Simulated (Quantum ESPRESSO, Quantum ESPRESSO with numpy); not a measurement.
Computed results, one entry a study.

```cif
data_ta2o5
_symmetry_space_group_name_H-M 'I4/mmm'
_symmetry_Int_Tables_number 139
_cell_length_a 5.2495
_cell_length_b 5.2495
_cell_length_c 9.5760
_cell_angle_alpha 90.000
_cell_angle_beta 90.000
_cell_angle_gamma 90.000
_cell_volume 263.89
loop_
_atom_site_label
_atom_site_type_symbol
_atom_site_symmetry_multiplicity
_atom_site_Wyckoff_symbol
_atom_site_fract_x
_atom_site_fract_y
_atom_site_fract_z
_atom_site_occupancy
Ta1 Ta 4 e 0.00000 0.00000 0.19700 1
O1 O 2 a 0.00000 0.00000 0.00000 1
O2 O 8 f 0.75000 0.25000 0.25000 1
_calc_subject 'Ta2O5: band edges, effective masses and transport'
_calc_method 'DFT PBEsol, scalar-relativistic, plane waves, GBRV ultrasoft pseudopotentials'
_calc_program 'Quantum ESPRESSO 7.5 and Quantum ESPRESSO with numpy post-processing'
_calc_settings_of_one_run 'cutoff 45 Ry, 6×6×6 k-mesh, fixed occupations, SCF threshold 1.00e-11 Ry'
_calc_cost '6 runs, 14 min in all on 4 MPI ranks of Arm Neoverse V2, shared host (the runs of this entry)'
_calc_notes 'Semilocal functionals usually give gaps that are too small, and light masses that are too light along with them. Spin–orbit coupling is left out, which can shift and split bands of the heavier elements.'
_calc_gap '1.639 eV, direct'
_calc_valence_band_maximum 'Γ'
_calc_conduction_band_minimum 'Γ'
_calc_electron_masses_m '0.268, 0.268, 4.34'
_calc_hole_masses_along_100_from_the_top_branch_down_m '0.999'
_calc_hole_masses_along_001_from_the_top_branch_down_m ''
_calc_seebeck_coefficient_at_300_k_n_type_1e19_cm_minus3_x_y_z '-278, -278, -248 µV/K'
_calc_seebeck_coefficient_at_300_k_p_type_1e19_cm_minus3_x_y_z '440, 440, 392 µV/K'
```

[Launcher and loader lines and one remark on files are left out of these logs.]

[Logs are printed without paths, hosts, clocks, repeated set-up lines and the standing remarks that a program may print on its own settings, such as how far it seeks lower states.]

[Hosts, paths, dates, database ids (printed as entryN), source tags and the programs' standing remarks are cut or masked in the printed files.]
